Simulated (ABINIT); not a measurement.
# Quasiparticle gap of Ag3SI (Pm-3m) in ABINIT, part 3 of 3

How does a plane-wave GW calculation on Ag3SI (Pm-3m) run from the first input to the gap?

ABINIT 10.8.3; PBEsol and many-body steps on it, plane waves. Known limits of the many-body steps: not at the basis limit; d shell near the gap, gap tends to lie low; no spin-orbit coupling; coarse k mesh.

So far. Step 4 (Empty states on the mesh, 2×2×2 mesh, 246 bands): On this mesh the gap is 0.674 eV. Step 5 (Screening, 2×2×2 mesh, 224 bands, screening to 176.9 eV): Local fields lower ε∞ by 7 %. On a Γ-centred mesh this coarse the value itself is usually too large, while a short band sum pulls it down.

### 6. Self-energy, 2×2×2 mesh, 224 bands, screening to 176.9 eV

The self-energy is evaluated for the states that the input lists, and the levels follow from it, in one-shot runs by the linearised quasiparticle equation.

This step: G0W0 on PBEsol, plane waves, norm-conserving pseudopotentials.

File run.abi:

```
acell 3*1.0 Angstrom
rprim 
  4.890000000000 0.000000000000 0.000000000000
  0.000000000000 4.890000000000 0.000000000000
  0.000000000000 0.000000000000 4.890000000000
ntypat 3
znucl 47 16 53
natom 5
typat 1 1 1 2 3
xred 
  0.500000000000 0.500000000000 0.000000000000
  0.000000000000 0.500000000000 0.500000000000
  0.500000000000 0.000000000000 0.500000000000
  0.500000000000 0.500000000000 0.500000000000
  0.000000000000 0.000000000000 0.000000000000
pp_dirpath "pseudos"
pseudos "Ag.upf, S.upf, I.upf"
ecut 37
ngkpt 2 2 2
nshiftk 1
shiftk 0 0 0
kptopt 1
chksymbreak 0
istwfk *1
occopt 1
irdwfk 1
optdriver 4
nband 224
gwcalctyp 0
ecutsigx 37
symsigma 1
nkptgw 2
kptgw 
  0.5000000000 0.5000000000 0.0000000000
  0.0000000000 0.0000000000 0.0000000000
bdgw 
  34 37
  33 38
ecuteps 6.5
irdscr 1
ppmodel 1
indata_prefix "in"
outdata_prefix "out"
tmpdata_prefix "tmp"
```

Run with:

```console
> OMP_NUM_THREADS=1 mpirun -n 4 abinit run.abi > log
```

Numbers of over 12 decimals in the logs are rounded to 6 here.

The log of the run:

```text
.Version 10.8.3 of ABINIT. v10.8.2 released Aug 2026.

 Symmetries : space group Pm -3 m (#221); Bravais cP (primitive cubic)
[... echo of the input left out ...]
== DATASET  1 ==================================================================
-   mpi_nproc: 4, omp_nthreads: 1 (-1 if OMP is not activated)

--- !DatasetInfo
iteration_state: {dtset: 1, }
dimensions: {natom: 5, nkpt: 4, mband: 224, nsppol: 1, nspinor: 1, nspden: 1, mpw: 8480, }
cutoff_energies: {ecut:  37.0, pawecutdg:  -1.0, }
electrons: {nelect:   7.00000000E+01, charge:   0.00000000E+00, occopt:   1.00000000E+00, tsmear:   1.00000000E-02, }

 SIGMA: Calculation of the GW corrections

 Based on a program developped by R.W. Godby, V. Olevano, G. Onida, and L. Reining.
 Incorporated in ABINIT by V. Olevano, G.-M. Rignanese, and M. Torrent.
.Using double precision arithmetic ; gwpc =  8

[... cell and pseudopotentials left out ...]
--------------------------------------------------------------------------------

 ==== K-mesh for the wavefunctions ====
 Number of points in the irreducible wedge :     4
[... list of points left out ...]
 Together with 48 symmetry operations and time-reversal symmetry
 yields     8 points in the full Brillouin Zone.

 ==== Q-mesh for screening function ====
 Number of points in the irreducible wedge :     4
[... list of points left out ...]
 Together with 48 symmetry operations and time-reversal symmetry
 yields     8 points in the full Brillouin Zone.

 vcoul_init : cutoff-mode = AUXILIARY_FUNCTION
 q-points for optical limit:   1
     1)      0.000010    0.000020    0.000030
 setmesh: FFT mesh size selected  =    54x   54x   54
          total number of points  =       157464

 Number of electrons calculated from density =   70.0000; Expected =   70.0000
 average of density, n =  0.088710
 r_s =    1.3910
 omega_plasma =   28.7305 [eV]

 === KS Band Gaps ===
  >>>> For spin  1
   Minimum direct gap =   0.9045 [eV], located at k-point      :   0.5000  0.5000  0.0000
   Fundamental gap    =   0.6742 [eV], Top of valence bands at :   0.5000  0.5000  0.0000
                                       Bottom of conduction at :   0.0000  0.0000  0.0000
 SIGMA fundamental parameters:
 PLASMON POLE MODEL  1
 number of plane-waves for SigmaX                 8409
 number of plane-waves for SigmaC and W            619
 number of plane-waves for wavefunctions          8409
 number of bands                                   224
 number of independent spin polarizations            1
 number of spinorial components                      1
 number of k-points in IBZ                           4
 number of q-points in IBZ                           4
 number of symmetry operations                      48
 number of k-points in BZ                            8
 number of q-points in BZ                            8
 number of frequencies for dSigma/dE                 9
 frequency step for dSigma/dE [eV]                0.25
 number of omega for Sigma on real axis              0
 max omega for Sigma on real axis  [eV]           0.00
 zcut for avoiding poles [eV]                     0.10

 EPSILON^-1 parameters (SCR file):
 dimension of the eps^-1 matrix on file            619
 dimension of the eps^-1 matrix used               619
 number of plane-waves for wavefunctions          8409
 number of bands                                   224
 number of q-points in IBZ                           4
 number of frequencies                               2
 number of real frequencies                          1
 number of imag frequencies                          1

 matrix elements of self-energy operator (all in [eV])

 Perturbative Calculation

--- !SelfEnergy_ee
iteration_state: {dtset: 1, }
kpoint     : [   0.500,    0.500,    0.000, ]
spin       : 1
KS_gap     :    0.904
QP_gap     :    1.551
Delta_QP_KS:    0.647
data: !SigmaeeData |
     Band     E0 <VxcDFT>   SigX SigC(E0)      Z dSigC/dE  Sig(E)    E-E0       E
       34   5.745 -17.398 -20.387   2.712   0.792  -0.262 -17.617  -0.219   5.526
       35   5.745 -17.398 -20.387   2.712   0.792  -0.262 -17.617  -0.219   5.526
       36   6.650 -11.398  -6.791  -4.080   0.811  -0.233 -10.971   0.428   7.077
       37   7.605  -9.347  -5.307  -3.801   0.818  -0.223  -9.152   0.196   7.800

--- !SelfEnergy_ee
iteration_state: {dtset: 1, }
kpoint     : [   0.000,    0.000,    0.000, ]
spin       : 1
KS_gap     :    2.364
QP_gap     :    3.332
Delta_QP_KS:    0.969
data: !SigmaeeData |
     Band     E0 <VxcDFT>   SigX SigC(E0)      Z dSigC/dE  Sig(E)    E-E0       E
       33   4.056 -11.567 -14.342   2.173   0.812  -0.231 -12.056  -0.489   3.567
       34   4.056 -11.567 -14.342   2.173   0.812  -0.231 -12.056  -0.489   3.567
       35   4.056 -11.567 -14.342   2.173   0.812  -0.231 -12.056  -0.489   3.567
       36   6.419 -15.054 -11.264  -3.193   0.802  -0.246 -14.574   0.480   6.899
       37   7.703 -12.962  -8.540  -3.825   0.805  -0.242 -12.482   0.481   8.183
       38   7.703 -12.962  -8.540  -3.825   0.805  -0.242 -12.482   0.481   8.184

== END DATASET(S) ==============================================================
================================================================================

 -outvars: echo values of variables after computation  --------
           etotal      0.0000000000E+00
            nband         224
             nkpt           4
          spgroup         221
 [... the other variables as echoed above ...]

 Calculation completed.
```

It took 91 s on 4 MPI ranks of Intel Xeon Platinum 8175M at 2.50GHz (Skylake/Cascade Lake), shared host; peak memory 1.7 GiB.

This step gave:

* G0W0 gap on the points computed: 1.373 eV
* starting gap on the mesh: 0.6743 eV
* k of the valence top: 0.5, 0.5, 0
* k of the conduction bottom: 0, 0, 0
* Z at the valence top: 0.792
* Z at the conduction bottom: 0.802
* least direct G0W0 gap on the computed points: 1.551 eV

The gap on the mesh goes from 0.67 eV to 1.37 eV, a correction of +0.70 eV.

Limits: finite bands, cutoff and mesh; d shell near the gap, gap tends to lie low; no spin-orbit coupling; coarse k mesh. v1 is the top filled band, c1 the lowest empty one. Levels before and after the correction, in eV, zero at the valence-band top of each column:

|  | conduction bottom | valence top |
| --- | --- | --- |
| Kohn-Sham | 0.67 | 0.00 |
| G0W0 | 1.37 | 0.00 |

|  | level | energy (eV) |
| --- | --- | --- |
| Kohn-Sham | (0.5 0.5 0) v2-v1 | 0.000 |
| Kohn-Sham | (0.5 0.5 0) c1 | 0.905 |
| Kohn-Sham | (0.5 0.5 0) c2 | 1.860 |
| Kohn-Sham | Γ v3-v1 | -1.690 |
| Kohn-Sham | Γ c1 | 0.674 |
| Kohn-Sham | Γ c2-c3 | 1.958 |
| G0W0 | (0.5 0.5 0) v2-v1 | 0.000 |
| G0W0 | (0.5 0.5 0) c1 | 1.551 |
| G0W0 | (0.5 0.5 0) c2 | 2.274 |
| G0W0 | Γ v3-v1 | -1.959 |
| G0W0 | Γ c1 | 1.373 |
| G0W0 | Γ c2-c3 | 2.657 |

### 7. Where the time went

Times are wall times on 4 MPI ranks of Intel Xeon Platinum 8175M at 2.50GHz (Skylake/Cascade Lake), shared host, good to a factor of about two.

| step | time | share | memory (GiB) |
| --- | --- | --- | --- |
| ground state | 2.1 min | 15 % | 0.47 |
| bands along the symmetry lines | 3.9 min | 28 % | 0.61 |
| empty states on the mesh | 3.5 min | 25 % | 0.58 |
| screening | 2.8 min | 20 % | 1.7 |
| self-energy | 91 s | 11 % | 1.7 |

### 8. Summary of results

| Property | Result |
| --- | --- |
| PBEsol gap | 0.67 eV, indirect |
| G0W0 gap on the mesh | 1.37 eV |
| GW settings | 2×2×2 mesh, 224 bands, screening to 176.9 eV, Godby-Needs plasmon pole |
| known limits | not at the basis limit; d shell near the gap, gap tends to lie low; no spin-orbit coupling; coarse k mesh |

In words: G0W0 moves the gap on the mesh from 0.67 eV to 1.37 eV (+0.70 eV), with Z of 0.79 and 0.80 at the edges. Local fields lower the RPA ε∞ on this mesh from 24.13 to 22.51; a Γ-centred mesh this coarse tends to raise both, most where the direct gap is narrow, while a short band sum lowers them. Only 2 of the mesh's irreducible points were corrected, so a valley elsewhere could overtake. Bands and cutoff are finite, so the gap is not at the basis limit. The miss can reach some tenths of an eV and take either sign; the mesh is an error of its own. In the G0W0 run levels were corrected at 2 k points alone, so a gap called «on the mesh» is the least over those, and an edge elsewhere would be missed. The 2×2×2 mesh is coarse for this cell, which bears on the long-range parts of exchange and screening. A d shell, filled or nearly so, lies near the gap. One-shot GW converges very slowly in bands there, not always from below, and on a semilocal start the gap tends to come out low; starts rich in exact exchange can overshoot instead. The many-body steps are scalar-relativistic: spin-orbit coupling is not in them.

[Paths, hosts, dates, memory and timing lines, banners, echoed tables and standing remarks are left out of the program output.]

[Logs are printed without paths, hosts, clocks, repeated set-up lines and the standing remarks that a program may print on its own settings, such as how far it seeks lower states.]

[Runs of the session that timed out or met a known fault of the program may be left out.]

[Hosts, paths, dates, database ids (printed as entryN), source tags and the programs' standing remarks are cut or masked in the printed files.]

[G0W0 gaps are taken among the corrected bands and points alone; a level outside them can change the order at an edge.]

[Where the unnamed code stands beside ABINIT at settings called matched, ABINIT's density can come from a denser mesh and the files from another edition; pairs whose starting gaps differed by over 0.03 eV were left out, so agreement reads better than it is.]
